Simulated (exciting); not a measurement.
## BaF2 (Frankdicksonite): the F K edge from the Bethe–Salpeter equation

Wanted: the near-edge spectrum and the bound core excitons at the F K edge of BaF2 (Frankdicksonite).

Calculated with exciting sodium; X-ray absorption, core-level Bethe-Salpeter equation, exchange and statically screened direct term, Tamm-Dancoff, all-electron LAPW+lo LDA.

Report form: the programs' logs are mostly left out.

**1. The structure**

The structure is cubic, space group Fm-3m (No. 225). The conventional cell has a = 6.200 Å, b = 6.200 Å, c = 6.200 Å, α = 90.00°, β = 90.00°, γ = 90.00°. Ba has 8 F at 2.68 Å nearest. Nearest to F lie 4 Ba at 2.68 Å. Farther neighbours and most contacts between anions are not listed.

As a file:

```xyz
3
Lattice="0.0000 3.1000 3.1000 3.1000 0.0000 3.1000 3.1000 3.1000 0.0000" Properties=species:S:1:pos:R:3 pbc="T T T"
Ba    0.0000    0.0000    0.0000
F     4.6501    4.6501    4.6501
F     1.5500    1.5500    1.5500
```

Differences between curves are given as r.m.s. difference over r.m.s. height.

**2. Ground state**

The species files are the program's own, with muffin-tin radii set in the input.

Contents of input.xml:

```
<input>
  <title>BaF2</title>
  <structure speciespath="." autormt="false" epslat="1.0e-5">
    <crystal>
      <basevect>0.0000000000 5.8582454716 5.8582454716</basevect>
      <basevect>5.8582454716 0.0000000000 5.8582454716</basevect>
      <basevect>5.8582454716 5.8582454716 0.0000000000</basevect>
    </crystal>
    <species speciesfile="Ba.xml" rmt="2.464">
      <atom coord="0.0000000000 0.0000000000 0.0000000000"/>
    </species>
    <species speciesfile="F.xml" rmt="2.300">
      <atom coord="0.7500000000 0.7500000000 0.7500000000"/>
      <atom coord="0.2500000000 0.2500000000 0.2500000000"/>
    </species>
  </structure>
  <groundstate do="fromscratch" xctype="LDA_PW" ngridk="4 4 4" rgkmax="7" gmaxvr="14" nempty="8" swidth="0.001" maxscl="100" epsengy="1e-5"/>
</input>
```

Started as:

```sh
OMP_NUM_THREADS=1 mpirun -n 2 exciting
```

Run time: 30 s. Hardware: 2 MPI ranks of Arm Neoverse N1, shared host.

The warnings file holds hints only, no warning.

The mesh shows a gap of 6.46 eV. Core levels (Dirac, from the valence top):

| atom | level | energy (eV) |
| --- | --- | --- |
| Ba | 2p3/2 | -5146.4 |
| Ba | 3s1/2 | -1229.0 |
| Ba | 3p1/2 | -1086.6 |
| Ba | 3p3/2 | -1013.0 |
| Ba | 3d3/2 | -762.3 |
| Ba | 3d5/2 | -746.6 |
| Ba | 4s1/2 | -231.8 |
| Ba | 4p1/2 | -180.0 |
| Ba | 4p3/2 | -164.5 |
| F | 1s1/2 | -646.3 |

**3. A richer basis for the empty states**

Each species file gets more local orbitals, built from u and its energy derivative at 0.15 Ha and u at 0.9 Ha.

input.xml is that of step 2.

Contents of SPECIES.xml, added lines:

```
<lo l="L">  <!-- L = 0, 1, 2, and 3 from Cs on -->
  <wf matchingOrder="0" trialEnergy="0.1500" searchE="false"/>
  <wf matchingOrder="1" trialEnergy="0.1500" searchE="false"/>
  <wf matchingOrder="0" trialEnergy="0.9000" searchE="false"/>
</lo>
```

Started as:

```sh
OMP_NUM_THREADS=1 mpirun -n 2 exciting
```

The job ended after 1.9 min (2 MPI ranks).

Against the first ground state the total energy moves by -15 meV an atom and the gap by -0.01 eV.

**4. Screening, kernels and BSE for F atom 2**

The absorber has 4 Ba at 2.68 Å (tetrahedral, site symmetry -43m).

Edit input.xml of step 3 so:

```diff
@@ -16,3 +16,20 @@
   </structure>
-  <groundstate do="fromscratch" xctype="LDA_PW" ngridk="4 4 4" rgkmax="7" gmaxvr="14" nempty="8" swidth="0.001" maxscl="100" epsengy="1e-5"/>
+  <groundstate do="skip" xctype="LDA_PW" ngridk="4 4 4" rgkmax="7" gmaxvr="14" nempty="8" swidth="0.001" maxscl="100" epsengy="1e-5"/>
+  <xs xstype="BSE" ngridk="4 4 4" ngridq="4 4 4" vkloff="0.097 0.273 0.493" rgkmax="7" nempty="38" gqmax="3" lmaxapwwf="5" lmaxemat="2" broad="0.01654" tevout="true">
+    <energywindow intv="23.545 25.162" points="439"/>
+    <screening screentype="full" nempty="58"/>
+    <BSE xas="true" xasspecies="2" xasatom="1" xasedge="K" bsetype="singlet" nstlxas="1 34"/>
+    <qpointset>
+      <qpoint>0 0 0</qpoint>
+    </qpointset>
+    <plan>
+      <doonly task="xsgeneigvec"/>
+      <doonly task="writepmatxs"/>
+      <doonly task="scrgeneigvec"/>
+      <doonly task="scrwritepmat"/>
+      <doonly task="screen"/>
+      <doonly task="scrcoulint"/>
+      <doonly task="exccoulint"/>
+    </plan>
+  </xs>
 </input>
```

Contents of input.xml for the last start (plan only):

```
  <plan>
    <doonly task="bse"/>
  </plan>
```

Started as:

```sh
OMP_NUM_THREADS=1 mpirun -n 2 exciting
OMP_NUM_THREADS=2 exciting
```

Elapsed: 35 min, on 2 MPI ranks.

Wall time by task: xsgeneigvec 9.6 s, writepmatxs 17 s, scrgeneigvec 7.6 s, scrwritepmat 5.1 s, screen 3.4 min, scrcoulint 14 min, exccoulint 15 min, bse 1.8 min.

The F K spectrum of F atom 2 (energy from the Kohn–Sham onset, core level to the lowest empty state found on the meshes used, 652.70 eV; the ground-state mesh sets it, and the shifted mesh has its lowest transition 0.28 eV above it; Im ε scaled to the maximum of the singlet run; cut below the end of the band set):

| E (eV) | Im ε |
| --- | --- |
| -5.0 | 0.02 |
| -4.5 | 0.03 |
| -4.0 | 0.04 |
| -3.5 | 0.05 |
| -3.0 | 0.08 |
| -2.5 | 0.14 |
| -2.0 | 0.31 |
| -1.5 | 0.84 |
| -1.0 | 0.72 |
| -0.5 | 0.34 |
| 0.0 | 0.31 |
| 0.5 | 0.40 |
| 1.0 | 0.65 |
| 1.5 | 0.81 |
| 2.0 | 0.62 |
| 2.5 | 0.49 |
| 3.0 | 0.40 |
| 3.5 | 0.33 |
| 4.0 | 0.23 |
| 4.5 | 0.19 |
| 5.0 | 0.18 |
| 5.5 | 0.17 |
| 6.0 | 0.18 |
| 6.5 | 0.19 |
| 7.0 | 0.17 |
| 7.5 | 0.16 |
| 8.0 | 0.15 |
| 8.5 | 0.16 |
| 9.0 | 0.16 |
| 9.5 | 0.14 |
| 10.0 | 0.14 |
| 10.5 | 0.16 |
| 11.0 | 0.17 |
| 11.5 | 0.19 |
| 12.0 | 0.18 |
| 12.5 | 0.19 |
| 13.0 | 0.19 |
| 13.5 | 0.17 |
| 14.0 | 0.18 |
| 14.5 | 0.18 |
| 15.0 | 0.15 |
| 15.5 | 0.13 |
| 16.0 | 0.10 |
| 16.5 | 0.09 |
| 17.0 | 0.09 |
| 17.5 | 0.10 |
| 18.0 | 0.11 |
| 18.5 | 0.13 |
| 19.0 | 0.18 |
| 19.5 | 0.22 |
| 20.0 | 0.25 |
| 20.5 | 0.24 |
| 21.0 | 0.25 |
| 21.5 | 0.23 |
| 22.0 | 0.19 |
| 22.5 | 0.18 |
| 23.0 | 0.18 |
| 23.5 | 0.19 |

Maxima (height): -1.3 eV (1.00), 1.4 eV (0.82), 6.4 eV (0.19), 12.8 eV (0.19), 14.3 eV (0.18), 20.1 eV (0.25) and 23.4 eV (0.20); 1 lower ones aren't listed.

The Hamiltonian has 4352 rows. The lowest groups of eigenvalues and the brightest ones, on the scale above (the program counts from the shifted mesh's onset, 0.28 eV higher). Core spinors bring spin-forbidden partners, so dark means forbidden by spin or by symmetry, and the shifted mesh splits states that symmetry would keep together:

| energy (eV) | states within 10 meV | relative strength |
| --- | --- | --- |
| -1.325 | 4 | 0.057 |
| -1.312 | 1 | dark |
| -1.302 | 3 | 1.00 |
| -0.484 | 2 | 2.4e-4 |
| -0.239 | 2 | 0.0037 |
| -0.202 | 4 | 0.0014 |
| 1.207 | 2 | 0.15 |
| 1.244 | 2 | 0.15 |
| 1.288 | 2 | 0.088 |
| 1.601 | 3 | 0.057 |
| 1.613 | 1 | 0.067 |

**5. Independent particles**

Edit input.xml of step 4 so:

```diff
@@ -20,3 +20,3 @@
     <screening screentype="full" nempty="58"/>
-    <BSE xas="true" xasspecies="2" xasatom="1" xasedge="K" bsetype="singlet" nstlxas="1 34"/>
+    <BSE xas="true" xasspecies="2" xasatom="1" xasedge="K" bsetype="IP" nstlxas="1 34"/>
     <qpointset>
@@ -25,9 +25,3 @@
     <plan>
-      <doonly task="xsgeneigvec"/>
-      <doonly task="writepmatxs"/>
-      <doonly task="scrgeneigvec"/>
-      <doonly task="scrwritepmat"/>
-      <doonly task="screen"/>
-      <doonly task="scrcoulint"/>
-      <doonly task="exccoulint"/>
+      <doonly task="bse"/>
     </plan>
```

Started as:

```sh
OMP_NUM_THREADS=2 exciting
```

Wall time 3 s (2 threads).

Maxima (height): 1.1 eV (0.28), 3.7 eV (0.33), 5.2 eV (0.71), 15.9 eV (0.27) and 23.5 eV (0.33); 2 lower ones aren't listed. The spectrum differs from the singlet run by 78 % r.m.s. Moving the earlier curve by +3.9 eV leaves 44 %. The highest maximum lies at 5.2 eV (0.71), against -1.3 eV (1.00).

**6. Exchange alone**

Edit input.xml of step 5 so:

```diff
@@ -20,3 +20,3 @@
     <screening screentype="full" nempty="58"/>
-    <BSE xas="true" xasspecies="2" xasatom="1" xasedge="K" bsetype="IP" nstlxas="1 34"/>
+    <BSE xas="true" xasspecies="2" xasatom="1" xasedge="K" bsetype="RPA" nstlxas="1 34"/>
     <qpointset>
```

Started as:

```sh
OMP_NUM_THREADS=2 exciting
```

Run time: 1.8 min. Hardware: 2 threads.

Maxima (height): 1.2 eV (0.27), 3.7 eV (0.32), 5.2 eV (0.70), 16.0 eV (0.27) and 23.5 eV (0.34); 2 lower ones aren't listed. The spectrum differs from the independent-particle run by 1 % r.m.s.

**7. Direct term alone**

Edit input.xml of step 6 so:

```diff
@@ -20,3 +20,3 @@
     <screening screentype="full" nempty="58"/>
-    <BSE xas="true" xasspecies="2" xasatom="1" xasedge="K" bsetype="RPA" nstlxas="1 34"/>
+    <BSE xas="true" xasspecies="2" xasatom="1" xasedge="K" bsetype="triplet" nstlxas="1 34"/>
     <qpointset>
```

Started as:

```sh
OMP_NUM_THREADS=2 exciting
```

Wall time 1.8 min (2 threads).

Maxima (height): -1.3 eV (1.02), 1.3 eV (0.83), 12.8 eV (0.19), 20.0 eV (0.25) and 23.4 eV (0.19); 3 lower ones aren't listed. The spectrum differs from the singlet run by 2 % r.m.s.

**8. Broadening**

Changed against the first singlet run: half width (eV) from 0.45 to 1.35.

Edit input.xml of step 7 so:

```diff
@@ -17,6 +17,6 @@
   <groundstate do="skip" xctype="LDA_PW" ngridk="4 4 4" rgkmax="7" gmaxvr="14" nempty="8" swidth="0.001" maxscl="100" epsengy="1e-5"/>
-  <xs xstype="BSE" ngridk="4 4 4" ngridq="4 4 4" vkloff="0.097 0.273 0.493" rgkmax="7" nempty="38" gqmax="3" lmaxapwwf="5" lmaxemat="2" broad="0.01654" tevout="true">
+  <xs xstype="BSE" ngridk="4 4 4" ngridq="4 4 4" vkloff="0.097 0.273 0.493" rgkmax="7" nempty="38" gqmax="3" lmaxapwwf="5" lmaxemat="2" broad="0.04961" tevout="true">
     <energywindow intv="23.545 25.162" points="439"/>
     <screening screentype="full" nempty="58"/>
-    <BSE xas="true" xasspecies="2" xasatom="1" xasedge="K" bsetype="triplet" nstlxas="1 34"/>
+    <BSE xas="true" xasspecies="2" xasatom="1" xasedge="K" bsetype="singlet" nstlxas="1 34"/>
     <qpointset>
```

Started as:

```sh
OMP_NUM_THREADS=2 exciting
```

Wall time 1.9 min (2 threads).

The spectrum differs from the singlet run by 33 % r.m.s. The highest maximum lies at 1.4 eV (0.49), against -1.3 eV (1.00). Only the width of each line changes; the area stays. A table step wider than the lines misses their tops.

| E (eV) | first run | this run |
| --- | --- | --- |
| -11.0 | 0.00 | 0.01 |
| -10.0 | 0.01 | 0.02 |
| -9.0 | 0.01 | 0.02 |
| -8.0 | 0.01 | 0.03 |
| -7.0 | 0.01 | 0.03 |
| -6.0 | 0.02 | 0.04 |
| -5.0 | 0.02 | 0.06 |
| -4.0 | 0.04 | 0.10 |
| -3.0 | 0.08 | 0.17 |
| -2.0 | 0.31 | 0.33 |
| -1.0 | 0.72 | 0.43 |
| 0.0 | 0.31 | 0.40 |
| 1.0 | 0.65 | 0.47 |
| 2.0 | 0.62 | 0.47 |
| 3.0 | 0.40 | 0.37 |
| 4.0 | 0.23 | 0.28 |
| 5.0 | 0.18 | 0.22 |
| 6.0 | 0.18 | 0.19 |
| 7.0 | 0.17 | 0.18 |
| 8.0 | 0.15 | 0.17 |
| 9.0 | 0.16 | 0.16 |
| 10.0 | 0.14 | 0.16 |
| 11.0 | 0.17 | 0.17 |
| 12.0 | 0.18 | 0.17 |
| 13.0 | 0.19 | 0.17 |
| 14.0 | 0.18 | 0.16 |
| 15.0 | 0.15 | 0.15 |
| 16.0 | 0.10 | 0.13 |
| 17.0 | 0.09 | 0.12 |
| 18.0 | 0.11 | 0.13 |
| 19.0 | 0.18 | 0.17 |
| 20.0 | 0.25 | 0.20 |
| 21.0 | 0.25 | 0.20 |
| 22.0 | 0.19 | 0.18 |
| 23.0 | 0.18 | 0.16 |

**9. Another input**

In this try the input is made faulty on purpose, to show what that does.

Edit input.xml of step 8 so:

```diff
@@ -17,5 +17,5 @@
   <groundstate do="skip" xctype="LDA_PW" ngridk="4 4 4" rgkmax="7" gmaxvr="14" nempty="8" swidth="0.001" maxscl="100" epsengy="1e-5"/>
-  <xs xstype="BSE" ngridk="4 4 4" ngridq="4 4 4" vkloff="0.097 0.273 0.493" rgkmax="7" nempty="38" gqmax="3" lmaxapwwf="5" lmaxemat="2" broad="0.04961" tevout="true">
+  <xs xstype="BSE" ngridk="4 4 4" ngridq="4 4 4" vkloff="0.097 0.273 0.493" rgkmax="7" nempty="38" gqmax="3" lmaxapwwf="5" lmaxemat="2" broad="0.01654" tevout="true">
     <energywindow intv="23.545 25.162" points="439"/>
-    <screening screentype="full" nempty="58"/>
+    <screening screentype="full" nempty="8"/>
     <BSE xas="true" xasspecies="2" xasatom="1" xasedge="K" bsetype="singlet" nstlxas="1 34"/>
@@ -25,3 +25,6 @@
     <plan>
-      <doonly task="bse"/>
+      <doonly task="scrgeneigvec"/>
+      <doonly task="scrwritepmat"/>
+      <doonly task="screen"/>
+      <doonly task="scrcoulint"/>
     </plan>
```

Contents of input.xml for the last start (plan only):

```
  <plan>
    <doonly task="bse"/>
  </plan>
```

Started as:

```sh
OMP_NUM_THREADS=1 mpirun -n 2 exciting
OMP_NUM_THREADS=2 exciting
```

Run time: 18 min. Hardware: 2 MPI ranks.

The input has a fault: far too few empty states in the screening. Against the singlet run the r.m.s. difference is 41 %. Moving the earlier curve by -0.4 eV leaves 15 %. The highest maximum lies at -1.7 eV (1.27), against -1.3 eV (1.00). The first bright state moves from -1.32 to -1.70 eV. Too few states underscreen, so the attraction is too strong.

| E (eV) | first run | this run |
| --- | --- | --- |
| -5.0 | 0.02 | 0.03 |
| -4.0 | 0.04 | 0.06 |
| -3.0 | 0.08 | 0.15 |
| -2.0 | 0.31 | 0.88 |
| -1.0 | 0.72 | 0.44 |
| 0.0 | 0.31 | 0.40 |
| 1.0 | 0.65 | 0.85 |
| 2.0 | 0.62 | 0.43 |
| 3.0 | 0.40 | 0.30 |
| 4.0 | 0.23 | 0.17 |
| 5.0 | 0.18 | 0.15 |
| 6.0 | 0.18 | 0.17 |
| 7.0 | 0.17 | 0.15 |
| 8.0 | 0.15 | 0.14 |
| 9.0 | 0.16 | 0.15 |
| 10.0 | 0.14 | 0.14 |
| 11.0 | 0.17 | 0.17 |
| 12.0 | 0.18 | 0.17 |
| 13.0 | 0.19 | 0.17 |
| 14.0 | 0.18 | 0.17 |
| 15.0 | 0.15 | 0.13 |
| 16.0 | 0.10 | 0.09 |
| 17.0 | 0.09 | 0.09 |
| 18.0 | 0.11 | 0.12 |
| 19.0 | 0.18 | 0.20 |
| 20.0 | 0.25 | 0.24 |
| 21.0 | 0.25 | 0.22 |
| 22.0 | 0.19 | 0.16 |
| 23.0 | 0.18 | 0.17 |

**10. Coarser mesh**

Changed against the first singlet run: k mesh from 4×4×4 to 2×2×2.

Edit input.xml of step 9 so:

```diff
@@ -17,5 +17,5 @@
   <groundstate do="skip" xctype="LDA_PW" ngridk="4 4 4" rgkmax="7" gmaxvr="14" nempty="8" swidth="0.001" maxscl="100" epsengy="1e-5"/>
-  <xs xstype="BSE" ngridk="4 4 4" ngridq="4 4 4" vkloff="0.097 0.273 0.493" rgkmax="7" nempty="38" gqmax="3" lmaxapwwf="5" lmaxemat="2" broad="0.01654" tevout="true">
+  <xs xstype="BSE" ngridk="2 2 2" ngridq="2 2 2" vkloff="0.097 0.273 0.493" rgkmax="7" nempty="38" gqmax="3" lmaxapwwf="5" lmaxemat="2" broad="0.01654" tevout="true">
     <energywindow intv="23.545 25.162" points="439"/>
-    <screening screentype="full" nempty="8"/>
+    <screening screentype="full" nempty="58"/>
     <BSE xas="true" xasspecies="2" xasatom="1" xasedge="K" bsetype="singlet" nstlxas="1 34"/>
@@ -25,2 +25,4 @@
     <plan>
+      <doonly task="xsgeneigvec"/>
+      <doonly task="writepmatxs"/>
       <doonly task="scrgeneigvec"/>
@@ -29,2 +31,3 @@
       <doonly task="scrcoulint"/>
+      <doonly task="exccoulint"/>
     </plan>
```

Contents of input.xml for the last start (plan only):

```
  <plan>
    <doonly task="bse"/>
  </plan>
```

The job ended after 3 min (2 MPI ranks).

These settings are cheaper. Against the singlet run the r.m.s. difference is 17 %. The highest maximum lies at -1.4 eV (0.92), against -1.3 eV (1.00). The first bright state moves from -1.32 to -1.42 eV. The lowest bare transition of this run lies at 0.89 eV, against 0.28. A coarse mesh samples few band energies, and it inflates the long-range part of the attraction.

| E (eV) | first run | this run |
| --- | --- | --- |
| -5.0 | 0.02 | 0.02 |
| -4.0 | 0.04 | 0.04 |
| -3.0 | 0.08 | 0.08 |
| -2.0 | 0.31 | 0.32 |
| -1.0 | 0.72 | 0.65 |
| 0.0 | 0.31 | 0.30 |
| 1.0 | 0.65 | 0.66 |
| 2.0 | 0.62 | 0.69 |
| 3.0 | 0.40 | 0.33 |
| 4.0 | 0.23 | 0.21 |
| 5.0 | 0.18 | 0.20 |
| 6.0 | 0.18 | 0.19 |
| 7.0 | 0.17 | 0.15 |
| 8.0 | 0.15 | 0.20 |
| 9.0 | 0.16 | 0.14 |
| 10.0 | 0.14 | 0.16 |
| 11.0 | 0.17 | 0.19 |
| 12.0 | 0.18 | 0.20 |
| 13.0 | 0.19 | 0.20 |
| 14.0 | 0.18 | 0.21 |
| 15.0 | 0.15 | 0.12 |
| 16.0 | 0.10 | 0.09 |
| 17.0 | 0.09 | 0.09 |
| 18.0 | 0.11 | 0.13 |
| 19.0 | 0.18 | 0.18 |
| 20.0 | 0.25 | 0.26 |
| 21.0 | 0.25 | 0.27 |
| 22.0 | 0.19 | 0.18 |
| 23.0 | 0.18 | 0.25 |

**11. The levels of theory side by side**

| level | curve passes 0.15 (eV) | highest maximum (eV) | its height |
| --- | --- | --- | --- |
| IP | 0.5 | 5.2 | 0.71 |
| RPA | 0.6 | 5.2 | 0.70 |
| direct only | -2.5 | -1.3 | 1.02 |
| singlet | -2.4 | -1.3 | 1.00 |

| E (eV) | IP | RPA | direct only | singlet |
| --- | --- | --- | --- | --- |
| -5.0 | 0.01 | 0.01 | 0.02 | 0.02 |
| -4.0 | 0.01 | 0.01 | 0.04 | 0.04 |
| -3.0 | 0.01 | 0.01 | 0.08 | 0.08 |
| -2.0 | 0.02 | 0.02 | 0.33 | 0.31 |
| -1.0 | 0.03 | 0.03 | 0.71 | 0.72 |
| 0.0 | 0.07 | 0.06 | 0.32 | 0.31 |
| 1.0 | 0.27 | 0.26 | 0.67 | 0.65 |
| 2.0 | 0.18 | 0.17 | 0.61 | 0.62 |
| 3.0 | 0.31 | 0.30 | 0.40 | 0.40 |
| 4.0 | 0.31 | 0.31 | 0.22 | 0.23 |
| 5.0 | 0.65 | 0.64 | 0.18 | 0.18 |
| 6.0 | 0.43 | 0.43 | 0.18 | 0.18 |
| 7.0 | 0.31 | 0.31 | 0.17 | 0.17 |
| 8.0 | 0.22 | 0.23 | 0.15 | 0.15 |
| 9.0 | 0.21 | 0.21 | 0.16 | 0.16 |
| 10.0 | 0.22 | 0.22 | 0.14 | 0.14 |
| 11.0 | 0.18 | 0.18 | 0.17 | 0.17 |
| 12.0 | 0.18 | 0.18 | 0.18 | 0.18 |
| 13.0 | 0.20 | 0.20 | 0.19 | 0.19 |
| 14.0 | 0.19 | 0.19 | 0.18 | 0.18 |
| 15.0 | 0.22 | 0.22 | 0.15 | 0.15 |
| 16.0 | 0.27 | 0.27 | 0.10 | 0.10 |
| 17.0 | 0.19 | 0.20 | 0.09 | 0.09 |
| 18.0 | 0.13 | 0.13 | 0.11 | 0.11 |
| 19.0 | 0.11 | 0.11 | 0.18 | 0.18 |
| 20.0 | 0.14 | 0.14 | 0.25 | 0.25 |
| 21.0 | 0.18 | 0.18 | 0.25 | 0.25 |
| 22.0 | 0.23 | 0.23 | 0.19 | 0.19 |
| 23.0 | 0.33 | 0.33 | 0.18 | 0.18 |

**12. Outcome**

```json
{
 "absorber and edge": "F K, atom 2",
 "surroundings": "4 Ba at 2.68 Å (tetrahedral, site symmetry -43m)",
 "first bright state": "-1.32 eV from the Kohn–Sham onset, on this mesh",
 "highest maximum": "-1.3 eV",
 "cost of the BSE run": "35 min on 2 MPI ranks of Arm Neoverse N1, shared host; the last task ran on as many threads"
}
```

In words: Is a core exciton bound? Yes on this mesh: the first bright state (over 5 % of the brightest) lies at -1.32 eV from the Kohn–Sham onset and at -1.60 eV from the lowest bare transition of its own mesh. Changing the half width (eV) from 0.45 to 1.35 alters the spectrum by 33 % r.m.s. Exchange alone changes the independent-particle spectrum by 1.5 % r.m.s. Leaving exchange out of the full kernel changes the spectrum by 2 % r.m.s. A mesh of 64 points doesn't converge binding energies, and fine structure above the first lines is partly noise of the mesh. The kernel cutoff is low for a compact core orbital, so the effect of exchange is a lower bound. The zero comes from the unshifted 4×4×4 ground-state mesh; it is exact only where the band minimum lies on that mesh. The Kohn–Sham onset, 653 eV, is no photon energy: the scale needs a rigid shift. No quasiparticle correction widens the gap or stretches the bands. Vibrations and energy-dependent lifetimes are left out. The structure is a published determination, not relaxed.

[Logs are printed without paths, hosts, clocks, repeated set-up lines and the standing remarks that a program may print on its own settings, such as how far it seeks lower states.]

[Hosts, paths, dates, database ids (printed as entryN), source tags and the programs' standing remarks are cut or masked in the printed files.]
